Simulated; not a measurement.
# Is CsI (Pm-3m) stable when the ions move?, part 2 of 2

Wanted: self-consistent phonon frequencies, thermal pressure and a stability verdict for CsI.

DFT PBEsol, scalar-relativistic, plane waves, PAW.

So far. Step 2 (Probe on a coarse mesh): The start is under -0.44 GPa at this level and looks like an insulator or semiconductor on this mesh. Step 4 (Relaxing to small residual forces and stress): The residual pressure is 1.5e-5 GPa, small enough for phonons. The relaxed cell has a = 4.507 Å (conventional setting).

## (6) Sampling the crystal at temperature

Harmonic theory ignores how far atoms move; here frames sampled at temperature supply the forces, and the run stops at an error target or a frame limit.

File input.yaml:

```yaml
crystal:
  lattice:
    - [4.507098915, 0.0, 0.0]
    - [0.0, 4.507098915, 0.0]
    - [0.0, 0.0, 4.507098915]
  atoms:
    - { symbol: Cs, position: [0.0, 0.0, 0.0] }
    - { symbol: I, position: [0.5, 0.5, 0.5] }
kpoints:
  mp_grid: { grid: [3, 3, 3] }
hamiltonian:
  xc: pbesol
scf:
  occupations: { method: fixed }
output:
  stress: true
  eigenvalues: true
phonons:
  method: fd
  dielectric: false
  supercell: [3, 3, 3]
  temperatures: { t_max: 1000, t_step: 50 }
  qpath:
    path:
      - [[0.0, 0.0, 0.0], [0.0, 0.5, 0.0], [0.5, 0.5, 0.0], [0.0, 0.0, 0.0], [0.5, 0.5, 0.5], [0.0, 0.5, 0.0]]
      - [[0.5, 0.5, 0.0], [0.5, 0.5, 0.5]]
    npoints: 10
  self_consistent:
    temperatures: [0.0, 100.0, 300.0, 500.0]
    max_frames: 128
    max_frequency_error: 2.0
```

The run is started by

```bash
$ dft run input.yaml --threads 18 --pin off --max-ram 92160MiB --backend cuda --events-out ev --progress --plain --runs-dir out --max-vram 78GiB
```

Numbers of over 12 decimals in the logs are rounded to 6 here.

Log:

```text
[...]
Crystal: 54 atoms, lattice volume = 2472.037 Å³
Basis set: ecut = 420 eV, 48489 PW (Γ), exchange–correlation on 192×192×192 points (8 copies of the dense FFT grid, shifted against one another)
Bands: 422, of which v1, the nominal top of the filled ones, is band 351 counted from 1 (350 counted from 0)
Symmetry: 1296 space group operations
k-points: 1
[...]
SCF iter   1: F=—  HF=-351571.037778 eV  |F-HF|=—  |Δ(HF+E_count)|=         —  Δρ=2.84e-8  dr2=1.49e-11  ethr=1.00e-12  ⟨swp⟩=3.0  Hψ=1047  notcnv=0
[...]
SCF iter   2: F=-351571.037778 eV  HF=-351571.037778 eV  |F-HF|=1.16e-10  |Δ(HF+E_count)|=    0.00e0  Δρ=1.47e-8  dr2=5.00e-12  ethr=1.00e-12  ⟨swp⟩=3.0  Hψ=971  notcnv=0
SCF 1 converged in 2 iterations: F = -351571.037778 eV  dr2 = 5.00e-12
[...]
Symmetry: 8 space group operations
[...]
SCF iter   7: F=-351571.037774 eV  HF=-351571.037774 eV  |F-HF|=1.16e-10  |Δ(HF+E_count)|=  1.16e-10  Δρ=6.97e-9  dr2=1.20e-12  ethr=1.00e-12  ⟨swp⟩=6.0  Hψ=1669  notcnv=0
SCF 2 converged in 7 iterations: F = -351571.037774 eV  dr2 = 1.20e-12
[...]
SCF iter   7: F=-351571.037774 eV  HF=-351571.037774 eV  |F-HF|=0.00e0  |Δ(HF+E_count)|=  1.75e-10  Δρ=9.53e-9  dr2=3.94e-12  ethr=1.00e-12  ⟨swp⟩=6.0  Hψ=1690  notcnv=0
SCF 3 converged in 7 iterations: F = -351571.037774 eV  dr2 = 3.94e-12
[...]
── the supercell at rest and the probe, ahead of the frames of phonons at temperature ──
[...]
SCF iter   1: F=—  HF=-351571.041633 eV  |F-HF|=—  |Δ(HF+E_count)|=         —  Δρ=1.31e-3  dr2=3.97e-2  ethr=1.77e-3  ⟨swp⟩=5.0  Hψ=1222  notcnv=0  defer=69
[...]
SCF iter   4: F=—  HF=-351571.039671 eV  |F-HF|=—  |Δ(HF+E_count)|=   1.47e-3  Δρ=2.23e-4  dr2=9.01e-4  ethr=6.59e-7  ⟨swp⟩=2.0  Hψ=711  notcnv=0  defer=68
[...]
57.16       63.74 ±  0.10       59.19 ±  0.14
      q 0.0000 0.0000 0.3333, and 5 like it
            28.04       31.36 ±  0.03       27.70 ±  0.04
            28.04       31.36 ±  0.03       27.70 ±  0.04
            49.04       52.67 ±  0.05       49.96 ±  0.11
            49.04       54.82 ±  0.08       49.96 ±  0.11
            50.59       54.82 ±  0.08       50.28 ±  0.06
            78.91       82.54 ±  0.05       79.17 ±  0.15
      q 0.0000 0.3333 0.3333, and 11 like it
            31.87       35.57 ±  0.03       32.47 ±  0.04
            35.99       36.34 ±  0.02       35.37 ±  0.03
            43.01       48.55 ±  0.02       43.75 ±  0.06
            55.31       57.15 ±  0.05       54.55 ±  0.07
            59.97       65.10 ±  0.02       61.12 ±  0.06
            63.66       70.48 ±  0.03       66.08 ±  0.05
      q 0.3333 0.3333 0.3333, and 7 like it
            44.00       46.24 ±  0.01       43.44 ±  0.03
            44.00       46.24 ±  0.01       43.44 ±  0.03
            47.60       48.96 ±  0.05       47.20 ±  0.06
            57.93       63.47 ±  0.03       58.90 ±  0.04
            57.93       63.47 ±  0.03       58.90 ±  0.04
            57.95       64.15 ±  0.03       59.69 ±  0.04
  at 500 K
    the largest error of a frequency is 0.04 times what was asked for; the fitted model misses 1.5 % of the forces, every mode counted alike and far frames for less, of frames that it was not fitted to; the frames count as 11.1 of this Gaussian
    softest of the free energy's second derivatives: 27.74 ± 0.07 cm⁻¹ at q 0.3333 0.0000 0.0000; not told ahead of this temperature's last population
    the crystal stands in this phase at this temperature, as far as these wave vectors tell
    the ions' mean positions are those at rest
    free energy -13021.637386 ± 0.000079 eV a cell, of which vibrations -0.487839; entropy 140.764 ± 0.026 J/(mol·K) of cells
      by the supercell's own 159 modes alone, which lack the rigid motions: not to be laid beside figures on a mesh. There are none: the force constants hold no dipole–dipole term between the supercell's wave vectors
      the supercell's own free energy is the best Gaussian's, an upper bound on the crystal's: what lies beyond it on the fitted surface stands below, to be added
    pressure 0.9455 ± 0.0012 GPa; at rest 0.1134, so that the ions' motion makes +0.8321
      stress (GPa, positive in compression): xx 0.9455 ± 0.0012, yy 0.9455 ± 0.0012, zz 0.9455 ± 0.0012, yz 0.0000 ± 0.0000, xz 0.0000 ± 0.0000, xy -0.0000 ± 0.0000
[...]
beyond the Gaussian, in the hollow that it stands in and those that the ions reach from there, by exact statistics on the surface that is fitted to the frames (rings of 2 beads):
      8 configuration(s) of the rings are solved and fitted beside the frames
      free energy -0.009854 ± 0.000480 eV a cell
      leaving out a pair of frames, or group of many, changes the fitted energy by up to 0.04 k_B T, T the rings' temperature (one standard deviation); of these ± those of the frequencies lack the bias that few frames leave, and those of the mean squares the mean places' part of it
      pressure +0.0853 ± 0.0046 GPa; with it, by the rings' own mean, 1.0310 ± 0.0047, so that the ions' motion makes +0.9176: by the supercell's own 159 modes alone, as the Gaussian's
      mean square displacement, over the three axes, of site 0 from 0, Cs, the most changed: 0.14118 ± 0.00074 Å², of which +0.02849 beyond the Gaussian's
      softest frequency by how far the rings' centres move (above zero always: no sign of whether the crystal stands): 27.36 ± 0.11 cm⁻¹ at q 0.0000 0.3333 0.0000
    frequencies (cm⁻¹; below zero: imaginary; ±: error) of the harmonic crystal, of the Gaussian, of the free energy's second derivatives, each in its own ascending order
      q 0.0000 0.0000 0.0000
            57.16       66.94 ±  0.07       60.20 ±  0.12
            57.16       66.94 ±  0.07       60.20 ±  0.12
            57.16       66.94 ±  0.07       60.20 ±  0.12
      q 0.0000 0.0000 0.3333, and 5 like it
            28.04       32.97 ±  0.03       27.74 ±  0.07
            28.04       32.97 ±  0.03       27.74 ±  0.07
            49.04       53.86 ±  0.04       50.37 ±  0.07
            49.04       57.60 ±  0.07       50.51 ±  0.15
            50.59       57.60 ±  0.07       50.51 ±  0.15
            78.91       84.44 ±  0.05       79.47 ±  0.19
      q 0.0000 0.3333 0.3333, and 11 like it
            31.87       35.51 ±  0.04       32.86 ±  0.10
            35.99       38.48 ±  0.06       35.18 ±  0.05
            43.01       51.18 ±  0.05       44.21 ±  0.09
            55.31       58.01 ±  0.04       54.31 ±  0.06
            59.97       67.92 ±  0.05       62.04 ±  0.08
            63.66       73.87 ±  0.06       67.35 ±  0.09
      q 0.3333 0.3333 0.3333, and 7 like it
            44.00       47.45 ±  0.02       43.36 ±  0.04
            44.00       47.45 ±  0.02       43.36 ±  0.04
            47.60       49.67 ±  0.07       47.08 ±  0.11
            57.93       66.26 ±  0.04       59.58 ±  0.07
            57.93       66.26 ±  0.04       59.58 ±  0.07
            57.95       67.31 ±  0.05       60.75 ±  0.09
```

Wall time 6.4 min (1 × NVIDIA GB200 with 18 threads of Arm Neoverse V2, shared host); peak memory 2.6 GiB; 1.5 h of CPU time.

Numbers from this step:

```yaml
point_group: m-3m
frames_solved: 52
pressure_of_the_lattice_at_rest: 0.1134 GPa
```

0 K; each column in its own order of rank; one wavevector of each set of like ones; translations left out; no LO-TO term. Modes at 0K, by row:

| q1 | q2 | q3 | rank | harmonic (cm⁻¹) | gaussian (cm⁻¹) | gaussian error (cm⁻¹) | hessian (cm⁻¹) | hessian error (cm⁻¹) | path integral (cm⁻¹) | path integral error (cm⁻¹) |
| --- | --- | --- | --- | --- | --- | --- | --- | --- | --- | --- |
| 0 | 0 | 0 | 1 | 57.2 | 58.1 | 0 | 57.8 | 0 | 57.8 | 0.1 |
| 0 | 0 | 0 | 2 | 57.2 | 58.1 | 0 | 57.8 | 0 | 57.8 | 0.1 |
| 0 | 0 | 0 | 3 | 57.2 | 58.1 | 0 | 57.8 | 0 | 57.8 | 0.1 |
| 0 | 0 | 0.3333 | 1 | 28 | 28.5 | 0 | 28.2 | 0 | 28.2 | 0.1 |
| 0 | 0 | 0.3333 | 2 | 28 | 28.5 | 0 | 28.2 | 0 | 28.2 | 0.1 |
| 0 | 0 | 0.3333 | 3 | 49 | 49.9 | 0 | 49.5 | 0 | 49.5 | 0.1 |
| 0 | 0 | 0.3333 | 4 | 49 | 49.9 | 0 | 49.5 | 0 | 49.5 | 0.1 |
| 0 | 0 | 0.3333 | 5 | 50.6 | 50.9 | 0 | 50.7 | 0 | 50.7 | 0.1 |
| 0 | 0 | 0.3333 | 6 | 78.9 | 79.4 | 0 | 79.2 | 0 | 79.2 | 0.1 |
| 0 | 0.3333 | 0.3333 | 1 | 31.9 | 32.5 | 0 | 32.3 | 0 | 32.3 | 0.1 |
| 0 | 0.3333 | 0.3333 | 2 | 36 | 35.9 | 0 | 35.9 | 0 | 35.9 | 0 |
| 0 | 0.3333 | 0.3333 | 3 | 43 | 43.8 | 0 | 43.5 | 0 | 43.5 | 0.1 |
| 0 | 0.3333 | 0.3333 | 4 | 55.3 | 55.6 | 0 | 55.4 | 0 | 55.4 | 0.1 |
| 0 | 0.3333 | 0.3333 | 5 | 60 | 60.6 | 0 | 60.4 | 0 | 60.4 | 0.1 |
| 0 | 0.3333 | 0.3333 | 6 | 63.7 | 64.6 | 0 | 64.3 | 0 | 64.4 | 0.1 |
| 0.3333 | 0.3333 | 0.3333 | 1 | 44 | 44.3 | 0 | 44.1 | 0 | 44.1 | 0 |
| 0.3333 | 0.3333 | 0.3333 | 2 | 44 | 44.3 | 0 | 44.1 | 0 | 44.1 | 0 |
| 0.3333 | 0.3333 | 0.3333 | 3 | 47.6 | 47.8 | 0 | 47.7 | 0 | 47.7 | 0 |
| 0.3333 | 0.3333 | 0.3333 | 4 | 57.9 | 58.7 | 0 | 58.4 | 0 | 58.4 | 0.1 |
| 0.3333 | 0.3333 | 0.3333 | 5 | 57.9 | 58.7 | 0 | 58.4 | 0 | 58.4 | 0.1 |
| 0.3333 | 0.3333 | 0.3333 | 6 | 58 | 58.8 | 0 | 58.5 | 0 | 58.5 | 0.1 |

100 K; each column in its own order of rank; one wavevector of each set of like ones; translations left out; no LO-TO term. Modes at 100K, by row:

| q1 | q2 | q3 | rank | harmonic (cm⁻¹) | gaussian (cm⁻¹) | gaussian error (cm⁻¹) | hessian (cm⁻¹) | hessian error (cm⁻¹) | path integral (cm⁻¹) | path integral error (cm⁻¹) |
| --- | --- | --- | --- | --- | --- | --- | --- | --- | --- | --- |
| 0 | 0 | 0 | 1 | 57.2 | 59.8 | 0.1 | 58 | 0.1 | 57.9 | 0.2 |
| 0 | 0 | 0 | 2 | 57.2 | 59.8 | 0.1 | 58 | 0.1 | 57.9 | 0.2 |
| 0 | 0 | 0 | 3 | 57.2 | 59.8 | 0.1 | 58 | 0.1 | 57.9 | 0.2 |
| 0 | 0 | 0.3333 | 1 | 28 | 29.4 | 0 | 27.9 | 0 | 27.9 | 0.1 |
| 0 | 0 | 0.3333 | 2 | 28 | 29.4 | 0 | 27.9 | 0 | 27.9 | 0.1 |
| 0 | 0 | 0.3333 | 3 | 49 | 51.3 | 0 | 49.4 | 0 | 49.5 | 0.1 |
| 0 | 0 | 0.3333 | 4 | 49 | 51.3 | 0 | 49.4 | 0 | 49.5 | 0.1 |
| 0 | 0 | 0.3333 | 5 | 50.6 | 51.4 | 0 | 50.4 | 0.1 | 50.4 | 0.1 |
| 0 | 0 | 0.3333 | 6 | 78.9 | 80.3 | 0 | 79 | 0.1 | 79 | 0.1 |
| 0 | 0.3333 | 0.3333 | 1 | 31.9 | 33.7 | 0 | 32.1 | 0 | 32.1 | 0 |
| 0 | 0.3333 | 0.3333 | 2 | 36 | 35.8 | 0 | 35.7 | 0 | 35.7 | 0 |
| 0 | 0.3333 | 0.3333 | 3 | 43 | 45.3 | 0 | 43.4 | 0 | 43.4 | 0.1 |
| 0 | 0.3333 | 0.3333 | 4 | 55.3 | 56.1 | 0 | 55 | 0 | 55 | 0.1 |
| 0 | 0.3333 | 0.3333 | 5 | 60 | 61.9 | 0 | 60.4 | 0 | 60.3 | 0.1 |
| 0 | 0.3333 | 0.3333 | 6 | 63.7 | 66.4 | 0 | 64.7 | 0 | 64.6 | 0.1 |
| 0.3333 | 0.3333 | 0.3333 | 1 | 44 | 44.9 | 0 | 43.7 | 0 | 43.7 | 0 |
| 0.3333 | 0.3333 | 0.3333 | 2 | 44 | 44.9 | 0 | 43.7 | 0 | 43.7 | 0 |
| 0.3333 | 0.3333 | 0.3333 | 3 | 47.6 | 48.1 | 0 | 47.4 | 0 | 47.4 | 0.1 |
| 0.3333 | 0.3333 | 0.3333 | 4 | 57.9 | 60.1 | 0 | 58.3 | 0 | 58.3 | 0.1 |
| 0.3333 | 0.3333 | 0.3333 | 5 | 57.9 | 60.1 | 0 | 58.3 | 0 | 58.3 | 0.1 |
| 0.3333 | 0.3333 | 0.3333 | 6 | 58 | 60.4 | 0 | 58.6 | 0 | 58.6 | 0.1 |

300 K; each column in its own order of rank; one wavevector of each set of like ones; translations left out; no LO-TO term. Modes at 300K, by row:

| q1 | q2 | q3 | rank | harmonic (cm⁻¹) | gaussian (cm⁻¹) | gaussian error (cm⁻¹) | hessian (cm⁻¹) | hessian error (cm⁻¹) | path integral (cm⁻¹) | path integral error (cm⁻¹) |
| --- | --- | --- | --- | --- | --- | --- | --- | --- | --- | --- |
| 0 | 0 | 0 | 1 | 57.2 | 63.7 | 0.1 | 59.2 | 0.1 | 59.1 | 0.3 |
| 0 | 0 | 0 | 2 | 57.2 | 63.7 | 0.1 | 59.2 | 0.1 | 59.1 | 0.3 |
| 0 | 0 | 0 | 3 | 57.2 | 63.7 | 0.1 | 59.2 | 0.1 | 59.1 | 0.3 |
| 0 | 0 | 0.3333 | 1 | 28 | 31.4 | 0 | 27.7 | 0 | 27.4 | 0.1 |
| 0 | 0 | 0.3333 | 2 | 28 | 31.4 | 0 | 27.7 | 0 | 27.4 | 0.1 |
| 0 | 0 | 0.3333 | 3 | 49 | 52.7 | 0.1 | 50 | 0.1 | 49.8 | 0.1 |
| 0 | 0 | 0.3333 | 4 | 49 | 54.8 | 0.1 | 50 | 0.1 | 49.8 | 0.1 |
| 0 | 0 | 0.3333 | 5 | 50.6 | 54.8 | 0.1 | 50.3 | 0.1 | 50 | 0.1 |
| 0 | 0 | 0.3333 | 6 | 78.9 | 82.5 | 0.1 | 79.2 | 0.2 | 79 | 0.2 |
| 0 | 0.3333 | 0.3333 | 1 | 31.9 | 35.6 | 0 | 32.5 | 0 | 32.2 | 0.1 |
| 0 | 0.3333 | 0.3333 | 2 | 36 | 36.3 | 0 | 35.4 | 0 | 35.3 | 0 |
| 0 | 0.3333 | 0.3333 | 3 | 43 | 48.6 | 0 | 43.7 | 0.1 | 43.5 | 0.1 |
| 0 | 0.3333 | 0.3333 | 4 | 55.3 | 57.1 | 0 | 54.6 | 0.1 | 54.3 | 0.1 |
| 0 | 0.3333 | 0.3333 | 5 | 60 | 65.1 | 0 | 61.1 | 0.1 | 60.9 | 0.1 |
| 0 | 0.3333 | 0.3333 | 6 | 63.7 | 70.5 | 0 | 66.1 | 0 | 65.9 | 0.1 |
| 0.3333 | 0.3333 | 0.3333 | 1 | 44 | 46.2 | 0 | 43.4 | 0 | 43.2 | 0.1 |
| 0.3333 | 0.3333 | 0.3333 | 2 | 44 | 46.2 | 0 | 43.4 | 0 | 43.2 | 0.1 |
| 0.3333 | 0.3333 | 0.3333 | 3 | 47.6 | 49 | 0 | 47.2 | 0.1 | 47.1 | 0.1 |
| 0.3333 | 0.3333 | 0.3333 | 4 | 57.9 | 63.5 | 0 | 58.9 | 0 | 58.6 | 0.1 |
| 0.3333 | 0.3333 | 0.3333 | 5 | 57.9 | 63.5 | 0 | 58.9 | 0 | 58.6 | 0.1 |
| 0.3333 | 0.3333 | 0.3333 | 6 | 58 | 64.1 | 0 | 59.7 | 0 | 59.5 | 0.1 |

500 K; each column in its own order of rank; one wavevector of each set of like ones; translations left out; no LO-TO term. Modes at 500K, by row:

| q1 | q2 | q3 | rank | harmonic (cm⁻¹) | gaussian (cm⁻¹) | gaussian error (cm⁻¹) | hessian (cm⁻¹) | hessian error (cm⁻¹) | path integral (cm⁻¹) | path integral error (cm⁻¹) |
| --- | --- | --- | --- | --- | --- | --- | --- | --- | --- | --- |
| 0 | 0 | 0 | 1 | 57.2 | 66.9 | 0.1 | 60.2 | 0.1 | 60.1 | 0.2 |
| 0 | 0 | 0 | 2 | 57.2 | 66.9 | 0.1 | 60.2 | 0.1 | 60.1 | 0.2 |
| 0 | 0 | 0 | 3 | 57.2 | 66.9 | 0.1 | 60.2 | 0.1 | 60.1 | 0.2 |
| 0 | 0 | 0.3333 | 1 | 28 | 33 | 0 | 27.7 | 0.1 | 27.4 | 0.1 |
| 0 | 0 | 0.3333 | 2 | 28 | 33 | 0 | 27.7 | 0.1 | 27.4 | 0.1 |
| 0 | 0 | 0.3333 | 3 | 49 | 53.9 | 0 | 50.4 | 0.1 | 50 | 0.1 |
| 0 | 0 | 0.3333 | 4 | 49 | 57.6 | 0.1 | 50.5 | 0.2 | 50.3 | 0.2 |
| 0 | 0 | 0.3333 | 5 | 50.6 | 57.6 | 0.1 | 50.5 | 0.2 | 50.3 | 0.2 |
| 0 | 0 | 0.3333 | 6 | 78.9 | 84.4 | 0.1 | 79.5 | 0.2 | 79.1 | 0.1 |
| 0 | 0.3333 | 0.3333 | 1 | 31.9 | 35.5 | 0 | 32.9 | 0.1 | 32.6 | 0.1 |
| 0 | 0.3333 | 0.3333 | 2 | 36 | 38.5 | 0.1 | 35.2 | 0 | 35 | 0.1 |
| 0 | 0.3333 | 0.3333 | 3 | 43 | 51.2 | 0.1 | 44.2 | 0.1 | 43.9 | 0.2 |
| 0 | 0.3333 | 0.3333 | 4 | 55.3 | 58 | 0 | 54.3 | 0.1 | 53.7 | 0.1 |
| 0 | 0.3333 | 0.3333 | 5 | 60 | 67.9 | 0.1 | 62 | 0.1 | 62.1 | 0.2 |
| 0 | 0.3333 | 0.3333 | 6 | 63.7 | 73.9 | 0.1 | 67.4 | 0.1 | 67.3 | 0.1 |
| 0.3333 | 0.3333 | 0.3333 | 1 | 44 | 47.5 | 0 | 43.4 | 0 | 42.9 | 0.1 |
| 0.3333 | 0.3333 | 0.3333 | 2 | 44 | 47.5 | 0 | 43.4 | 0 | 42.9 | 0.1 |
| 0.3333 | 0.3333 | 0.3333 | 3 | 47.6 | 49.7 | 0.1 | 47.1 | 0.1 | 46.7 | 0.1 |
| 0.3333 | 0.3333 | 0.3333 | 4 | 57.9 | 66.3 | 0 | 59.6 | 0.1 | 59.3 | 0.1 |
| 0.3333 | 0.3333 | 0.3333 | 5 | 57.9 | 66.3 | 0 | 59.6 | 0.1 | 59.3 | 0.1 |
| 0.3333 | 0.3333 | 0.3333 | 6 | 58 | 67.3 | 0.1 | 60.8 | 0.1 | 60.5 | 0.1 |

By temperature, by row:

| T (K) | verdict | pressure (GPa) | error (GPa) | vibrational free energy (eV/cell) | entropy (J/mol-cell/K) | free energy beyond the Gaussian (eV/cell) | mean-square displacement of the first Cs, sum over three axes, rings (Å²) | rings doubtful |
| --- | --- | --- | --- | --- | --- | --- | --- | --- |
| 0 | stable | 0.1837 | 1.60e-4 | 0.01807 | 0 | -2.11e-5 | 0.008387 | false |
| 100 | stable | 0.3126 | 2.80e-4 | -0.01719 | 67.06 | -5.14e-4 | 0.02937 | false |
| 300 | stable | 0.6442 | 8.20e-4 | -0.218 | 117.6 | -0.00395 | 0.08573 | false |
| 500 | stable | 0.9455 | 0.0012 | -0.4878 | 140.8 | -0.00985 | 0.1412 | false |

Lowest frequency on the supercell's wavevectors (translations apart) against temperature:

| temperature (K) | harmonic (cm⁻¹) | gaussian (cm⁻¹) | hessian (cm⁻¹) | path integral (cm⁻¹) |
| --- | --- | --- | --- | --- |
| 0 | 28.0 | 28.5 | 28.2 | 28.2 |
| 100 | 28.0 | 29.4 | 27.9 | 27.9 |
| 300 | 28.0 | 31.4 | 27.7 | 27.4 |
| 500 | 28.0 | 33.0 | 27.7 | 27.4 |

Free-energy Hessian at 500 K, interpolated by phonopy, no LO-TO term. Phonon branches along the path, in cm⁻¹:

| point | branch 1 | branch 2 | branch 3 | branch 4 | branch 5 | branch 6 |
| --- | --- | --- | --- | --- | --- | --- |
| Γ | 0 | 0 | 0 | 60 | 60 | 60 |
| halfway | 21 | 21 | 37 | 54 | 54 | 76 |
| X | 38 | 38 | 42 | 42 | 73 | 73 |
| halfway | 38 | 40 | 42 | 46 | 67 | 69 |
| M | 37 | 38 | 41 | 41 | 67 | 67 |
| halfway | 26 | 27 | 50 | 52 | 62 | 68 |
| Γ | 0 | 0 | 0 | 60 | 60 | 60 |
| halfway | 34 | 34 | 53 | 57 | 61 | 61 |
| R | 52 | 52 | 52 | 58 | 58 | 58 |
| halfway | 41 | 44 | 45 | 50 | 63 | 66 |
| X | 38 | 38 | 42 | 42 | 73 | 73 |
| jump to M | 37 | 38 | 41 | 41 | 67 | 67 |
| halfway | 45 | 46 | 46 | 50 | 64 | 64 |
| R | 52 | 52 | 52 | 58 | 58 | 58 |

The phonon branches as a text plot (rows in cm⁻¹):

```
     78 |    ***
     75 |   *
     71 |  *    ****                                  ****
     68 |          ************                      ***  *
     64 | *    *          *   **                  ****     ***
     61 |*                 ***  **************  ****          **
     58 | **  *            *   *      **** ******               *
     54 |   *                 *                  ***          **
     51 |    *            * **          **   *****  *        * **
     48 |    **                       **  ***    *** *        *
     44 |      *  ****  ** *                      ******    **
     41 |       ***********   *           *         *********
     38 |   *   ***********                           *****
     34 |      *          **         *  **
     31 |     *            *
     27 |  * *              ** *
     24 |                   **        **
     21 |   *                 *
     17 | **                  *    **
     14 |                      ***   *
     11 | *
      7 |*                     ***
      4 |*                         **
      1 |                       ***
         Γ      X      M          Γ            R        X|M     R
```

The highest branch reaches 79.6 cm⁻¹ on this path, between Γ and X. The lowest value on the path is -1.1 cm⁻¹ between M and Γ (imaginary, drawn negative).

## (7) Summary of results

| Quantity | Value |
| --- | --- |
| 0 K | stable; softest mode 28.2 cm⁻¹ (harmonic 28.0); pressure 0.184 GPa |
| 100 K | stable; softest mode 27.9 cm⁻¹ (harmonic 28.0); pressure 0.313 GPa |
| 300 K | stable; softest mode 27.7 cm⁻¹ (harmonic 28.0); pressure 0.644 GPa |
| 500 K | stable; softest mode 27.7 cm⁻¹ (harmonic 28.0); pressure 0.946 GPa |

In words: At fixed cell CsI is judged stable at 0 K, stable at 100 K, stable at 300 K and stable at 500 K. The crystal is harmonically stable on these wavevectors; at fixed cell its lowest frequency is 28.0 cm⁻¹ in the harmonic picture and 27.7 cm⁻¹ from the free energy at 500 K. The free-energy curvature lies below the Gaussian's frequency because the cubic (bubble) term lowers it; of these two only the curvature can turn negative. At 500 K the largest relative shift among harmonically stable modes above 20 cm⁻¹ that exceeds three times its error is at q = (0, 0.3333, 0.3333): 63.7 cm⁻¹ becomes 67.4 ± 0.1 cm⁻¹, matching modes by rank. The pressure column includes 0.11 GPa of the lattice at rest on the supercell's coarser k-mesh; in the Gaussian the ions' motion adds +0.83 GPa at 500 K, from the supercell's own modes alone. The path-integral figures under 0 K were sampled at 2.0 K. The cell is held fixed, the 54-atom supercell samples only its own wavevectors, and LO–TO splitting and linewidths are not included; the verdicts are statistical. The PAW files were made for PBE and are used here under another functional, for which the program regenerates the frozen cores.

[Logs are printed without paths, hosts, clocks, repeated set-up lines and the standing remarks that a program may print on its own settings, such as how far it seeks lower states.]

[Hosts, paths, dates, database ids (printed as entryN), source tags and the programs' standing remarks are cut or masked in the printed files.]

[A step with changed settings may run another functional than the one named; its input shows which.]
